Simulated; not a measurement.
# The vacancy V_Na in Na2WO4 (Fd-3m) at charge +1, part 2 of 2

One charge state (+1) of a vacancy in Na2WO4 (Fd-3m), run in a cell of 56 host atoms with 1 Na taken out.

Plane-wave PAW DFT, PBEsol; relaxation and single points of a defect supercell at fixed charge in a uniform background.

So far: Set-up; Geometry, PBEsol.

## 3. Single point

Level of this step: plane-wave PAW DFT, PBEsol; single point of a charged defect supercell on the structure relaxed with PBEsol.

Defect states can disperse in a cell of this size, so the energy is taken again at a 2×2×2 shifted mesh, on the relaxed structure. This run also reports how far each state near the gap is spread, and the spin density at the nuclei.

The sampling is now a 2×2×2 shifted mesh.

qp1_M2.point/input.yaml reads:

```yaml
crystal:
  checkpoint: "../qp1_M2.relax.run"
  host: checkpoint
total_charge: 1
basis:
  ecutwfc: 420
  xc_grid: 2
hamiltonian:
  xc: pbesol
kpoints:
  mp_grid: { grid: [2, 2, 2], shift: [0.5, 0.5, 0.5] }
magnetization:
  spin_polarized: true
  initial_magnetization: 2
  spin_locking: { lock_magnetization: hard }
scf:
  occupations: { method: fermi_dirac, width: 0.01 }
  max_iter: 80
output:
  forces: true
  eigenvalues: true
  charged_corrections:
    epsilon: 2.87
    static_epsilon: 6.09
    defect_position: [0.875, 0.375, 0.625]
  eigenstates: { localisation: true }
  populations: true
  efg: {}
checkpoint:
  read: "../qp1_M2.relax.run"
  write: "../qp1_M2.point.run"
  compress: false
  write_wavefunctions: false
  write_every: 100000
```

Launch:

```
> dft run input.yaml --threads 4 --pin off --max-ram 7536MiB --backend cpu --events-out ev --progress --plain --runs-dir out
```

Numbers of over 12 decimals in the logs are rounded to 6 here.

Output:

```text
[...]
crystal.checkpoint: the structure is that of <dir>, a `relax` run, at its step 6: its result, under pbesol at a charge of 1 e; 55 atoms read, 0 with a starting moment; crystal.structure_sha256 for this input is
W: output.efg is read without spin–orbit coupling, which moves field gradients at and beside such atoms by some per cent and up to a factor of two; PAW files take it under magnetization.noncollinear and magnetization.spin_orbit
[...]
Crystal: 55 atoms, lattice volume = 755.835 Å³
Basis set: ecut = 420 eV, 14771 PW (Γ), exchange–correlation on 128×128×128 points (8 copies of the dense FFT grid, shifted against one another)
Bands: 275, of which v1, the nominal top of the filled ones, is band 219 counted from 1 (218 counted from 0)
Symmetry: 1 space group operations
[...]
k-points: 4 of 8 (time reversal used)
[...]
Stability of the state it starts from, as read at its close in the collinear treatment: not read negative (Ritz values of 1 − χ₀K, real part plus size of imaginary part, from 0.88 to 1.0, by its mixing steps under no symmetry); [...]
Starting moments: Σ|m| = 2 μB on 55 of 55 sites; this step starts from the density that it was given
[...]
iter 1 solved again at ethr=7.46e-6 eV; its pass at ethr=3.10e-3 eV (dr2=3.27e-2 eV) is discarded
[...]
SCF iter  21: F=-122176.342125 eV  HF=-122176.342125 eV  |F-HF|=1.46e-10  |Δ(HF+E_count)|=  1.75e-10  Δρ=2.93e-7 (↑2.93e-7 ↓2.23e-7)  dr2=1.10e-9  dr2_m=1.93e-10  M=2.000 μB ∫|m|=2.386 μB  ethr=1.51e-12  ⟨swp⟩=1.6  Hψ=2753  notcnv=0
SCF 1 converged in 21 iterations: F = -122176.342125 eV  dr2 = 1.10e-9
[...]
SCF converged after 21 iterations
[...]
Magnetization: 2.0000 μB (220.0000 up, 218.0000 down)
Absolute magnetization: 2.3861 μB (∫|ρ↑−ρ↓|, with the PAW one-centre terms)
[...]
Per-site moments (μB) at R_I (Å): [(0.000119538, 0.960770), (0.000129907, 0.981858), (0.000117806, 0.960616), [... 52 left out ...]
Free energy (F): -122176.342125 eV
[...]
Internal energy: -122176.328101 eV  (E = F + TS)
E sigma→0 (E₀):  -122176.335113 eV
Entropy (-TS):   -0.014024 eV (-0.255 meV/atom)
Fermi energy:    4.054609 (↑ 6.645540, ↓ 4.054608) eV
[...]
--- Forces (eV/Å), atoms counted from 1 ---
  atom   1  Na    -0.00500928    -0.00261962     0.00308621
  atom   2  Na     0.00058793     0.01203566    -0.00141458
  atom   3  Na     0.00316087     0.00032090    -0.00265667
  [... 3 atoms left out ...]
  atom   7  Na     0.00139207     0.00489567    -0.00376763
  [... 5 atoms left out ...]
  atom  13  Na    -0.00051528    -0.00102597    -0.01119282
  atom  14  Na     0.00281707     0.00367034     0.01077165
  [... 12 atoms left out ...]
  atom  27  O      0.00074921     0.04925547     0.03866596
  atom  28  O      0.04850355     0.00108463     0.03850785
  [... 9 atoms left out ...]
  atom  38  O     -0.02573851    -0.02588114    -0.03333800
  [... 3 atoms left out ...]
  atom  42  O      0.00401380    -0.05452394    -0.04362775
  [... 3 atoms left out ...]
  atom  46  O     -0.05273492     0.00305739    -0.04312057
  [... 7 atoms left out ...]
  atom  54  O      0.01741521     0.01762872     0.02469956
  [... 1 atom left out ...]
  max |Σ_I F_I| component: 2.36e-5 eV/Å
--- PAW observables at the nuclei: V_zz in 10²¹ V/m², potentials from the cell's mean, atoms counted from 1 ---
  [... 4 lines on atoms farther from the defect left out ...]
  atom   3  Na V_zz =    +0.969880   η = 0.2407   by run symmetry: allowed
            electrostatic potential = -979.702585 V   contact ρ = 5875.942343 e/Å³   contact ρ_s (e/Å³): all electrons -0.015320, valence -0.014458
  [... 6 lines on atoms farther from the defect left out ...]
  atom   7  Na V_zz =    +0.970682   η = 0.2395   by run symmetry: allowed
[...]
atom  13  Na V_zz =    +0.933442   η = 0.1885   by run symmetry: allowed
[...]
atom  14  Na V_zz =    +0.934034   η = 0.1875   by run symmetry: allowed
[...]
atom  27  O  V_zz =    +2.004636   η = 0.9396   by run symmetry: allowed
[...]
atom  28  O  V_zz =    +2.013465   η = 0.9368   by run symmetry: allowed
[...]
atom  38  O  V_zz =    +1.835491   η = 0.9754   by run symmetry: allowed
[...]
atom  42  O  V_zz =    +2.045830   η = 0.9290   by run symmetry: allowed
[...]
atom  46  O  V_zz =    +2.037574   η = 0.9310   by run symmetry: allowed
[...]
atom  54  O  V_zz =    +1.786307   η = 0.9880   by run symmetry: allowed
[...]
--- Charged-cell corrections in eV (Makov–Payne, q = +1.000 e, ε = 2.870 of the electrons, 6.090 with the ions) ---
[...]
E_corr1          = +0.781392  (monopole, q²α_M/2εL)
  F Makov-Payne    = n/a  (the rows are of the electrons' constant alone; dft place-levels tells what screens the charge)
[...]
--- Band table (eV; the first three rows and the last of 8) ---
[...]
[... further k-points left out ...]
--- Löwdin populations: 55 sites ---
  site symbol       q [e]    m [muB]
     0     Na      8.2558    -0.0017
     1     Na      8.2583    -0.0012
     2     Na      8.2558    -0.0017
  [... 3 atoms left out ...]
     6     Na      8.2558    -0.0017
  [... 5 atoms left out ...]
    12     Na      8.2551    -0.0016
    13     Na      8.2552    -0.0016
  [... 12 atoms left out ...]
    26      O      6.6307     0.1271
    27      O      6.6305     0.1275
  [... 9 atoms left out ...]
    37      O      6.6317     0.1242
  [... 3 atoms left out ...]
    41      O      6.6304     0.1289
  [... 3 atoms left out ...]
    45      O      6.6304     0.1286
  [... 7 atoms left out ...]
    53      O      6.6320     0.1220
  [... 1 atom left out ...]
  spilling = 0.004504 (of n_electrons = 438.000000)
```

Run time: 3.8 min. Hardware: 4 threads of Arm Neoverse V1, shared host; peak memory 4.2 GiB.

Reading the cycles: dr2 is the Hartree energy of the density residual (eV), the measure of convergence; HF is the Harris–Foulkes estimate of the energy, which meets the free energy F at convergence.

Under PBEsol at a 2×2×2 shifted mesh the largest force component on this structure is 0.10 eV/Å.

States next to the filling edge at the first k-point, on the run's own zero (eigenstates.tsv). The participation number counts the atoms that a state is spread over, of 55; bands count from 0.

| spin | band | energy (eV) | occupation | participation | largest share on | share |
| --- | --- | --- | --- | --- | --- | --- |
| down | 212 | 3.950 | 1.00 | 20.8 | O33 | 0.11 |
| down | 213 | 3.965 | 1.00 | 23.8 | O53 | 0.07 |
| down | 214 | 3.989 | 1.00 | 20.3 | O50 | 0.12 |
| down | 215 | 4.014 | 0.98 | 24.9 | O28 | 0.07 |
| down | 216 | 4.025 | 0.95 | 14.4 | O54 | 0.15 |
| down | 217 | 4.038 | 0.83 | 28.4 | O38 | 0.06 |
| down | 218 | 4.072 | 0.15 | 21.9 | O38 | 0.11 |
| down | 219 | 4.088 | 0.03 | 21.5 | O42 | 0.07 |
| down | 220 | 9.365 | 0.00 | 18.9 | W18 | 0.12 |
| down | 221 | 9.370 | 0.00 | 22.9 | W20 | 0.08 |
| down | 222 | 9.386 | 0.00 | 23.1 | W23 | 0.08 |
| up | 214 | 3.869 | 1.00 | 23.2 | O53 | 0.09 |
| up | 215 | 3.870 | 1.00 | 27.3 | O35 | 0.06 |
| up | 216 | 3.881 | 1.00 | 25.5 | O25 | 0.07 |
| up | 217 | 3.912 | 1.00 | 27.3 | O33 | 0.07 |
| up | 218 | 3.926 | 1.00 | 24.0 | O50 | 0.09 |
| up | 219 | 3.952 | 1.00 | 28.6 | O37 | 0.05 |
| up | 220 | 9.343 | 0.00 | 22.8 | W23 | 0.08 |
| up | 221 | 9.346 | 0.00 | 19.2 | W18 | 0.11 |
| up | 222 | 9.356 | 0.00 | 22.8 | W23 | 0.08 |
| up | 223 | 9.369 | 0.00 | 20.8 | W17 | 0.10 |
| up | 224 | 9.373 | 0.00 | 21.2 | W22 | 0.10 |

Valence electrons by atom (Löwdin), nearest atoms first, with the excess over far atoms of the same element, which can also hold differences between inequivalent host sites (the log counts sites from 0):

| atom | distance from the centre (Å) | electrons | excess |
| --- | --- | --- | --- |
| O27 | 2.50 | 6.631 | -0.078 |
| O46 | 2.50 | 6.630 | -0.078 |
| O28 | 2.50 | 6.631 | -0.078 |
| O42 | 2.50 | 6.630 | -0.078 |
| O54 | 2.51 | 6.632 | -0.076 |
| O38 | 2.52 | 6.632 | -0.076 |
| Na13 | 3.07 | 8.255 | -0.005 |
| Na14 | 3.08 | 8.255 | -0.005 |

The largest moments in the atoms' spheres: O42 0.10, O46 0.10, O28 0.10, O27 0.10, O38 0.10, O54 0.09 μB.

Contact couplings A = (2/3) μ0 ge μB gN μN ρs / (2S h), for each element's most abundant magnetic isotope:

| atom | isotope | distance from the centre (Å) | contact spin density (e/Å³) | A (MHz) |
| --- | --- | --- | --- | --- |
| W20 | 183W | 3.87 | -0.500 | -7.0 |
| W23 | 183W | 3.87 | -0.500 | -7.0 |
| W16 | 183W | 3.87 | -0.499 | -7.0 |
| W19 | 183W | 3.86 | -0.498 | -7.0 |
| W18 | 183W | 3.87 | -0.480 | -6.7 |
| W21 | 183W | 3.86 | -0.478 | -6.7 |
| W17 | 183W | 5.92 | -0.362 | -5.1 |
| W22 | 183W | 5.92 | -0.362 | -5.1 |
| Na1 | 23Na | 3.10 | -0.0154 | -1.3 |
| Na8 | 23Na | 3.10 | -0.0154 | -1.3 |

From the caveats of place-levels on the PBEsol run of this state at a 2×2×2 shifted mesh, each cut to its opening words:

- charge +1 (2 μB): it parts from the run at its places by a charge that spreads by about 3.7 Å along one vector (1.6 Å or more is wide), by its potential at epsilon 2.87, taken [...]
- charge +1 (2 μB): a band-filling correction moves a carrier to the host's band edge, which changes its energy by -0.236 eV

## 4. What came out

| Property | Result |
| --- | --- |
| charge | +1 |
| total moment | 2.00 μB, locked in the input |
| energy gained in the first finished relaxation of this state as set up | 1.47 eV, from the randomly displaced start |
| largest displacement from the ideal sites | 0.15 Å |
| atoms nearest to the centre | O 2.50, O 2.50, O 2.50, O 2.50, O 2.51, O 2.52 Å |
| states at the filling edge | filled in part |
| largest moment in an atom's sphere | 0.10 μB on O42; 5 others come within a tenth of that |

In words: At charge +1 the cell relaxes by 1.47 eV from its start (a figure that depends in part on that start) in its first finished relaxation; after the last one (PBEsol) atoms stand up to 0.15 Å from the ideal sites. place-levels (PBEsol) holds charge +1 at 2 μB (lowest) and 0 μB (0.03 eV over the lowest), and puts (+1/0) at 0.00 eV (with band filling) above the valence top, with a gap of 4.98 eV. The energy fell by 1.470 eV from the randomly displaced start; against the sites as typed, Na13 ends farthest off, by 0.15 Å, once the mean shift is taken out. Against a neutral run at the same places, place-levels reads the difference in charge as wide (3.75 Å where it is widest against the cell, wide from 1.58 Å); the carrier so read can be that of either run. Under PBEsol at a 2×2×2 shifted mesh, some levels at the filling edge are filled in part, under a smearing of 0.01 eV. Under PBEsol at a 2×2×2 shifted mesh, the place-levels run that reads this state adds a band-filling term of -0.24 eV, which it does where it finds carriers beyond a band edge of the host. Under PBEsol the spin or a carrier reads as spread out; as far as it is, those hyperfine couplings shrink as the cell grows and aren't those of a centre alone. Limits: PBEsol makes the gap too small and tends to spread out bound carriers; spin–orbit coupling, which can matter with heavy atoms, is left out.

[Logs are printed without paths, hosts, clocks, repeated set-up lines and the standing remarks that a program may print on its own settings, such as how far it seeks lower states.]

[Hosts, paths, dates, database ids (printed as entryN), source tags and the programs' standing remarks are cut or masked in the printed files.]

[A defect's name tells the site on which it was built; relaxed atoms can leave that site.]

[For some hosts the program warned that the k-mesh of the response run may be too coarse for force constants and the static dielectric constant; such warnings are not shown here.]
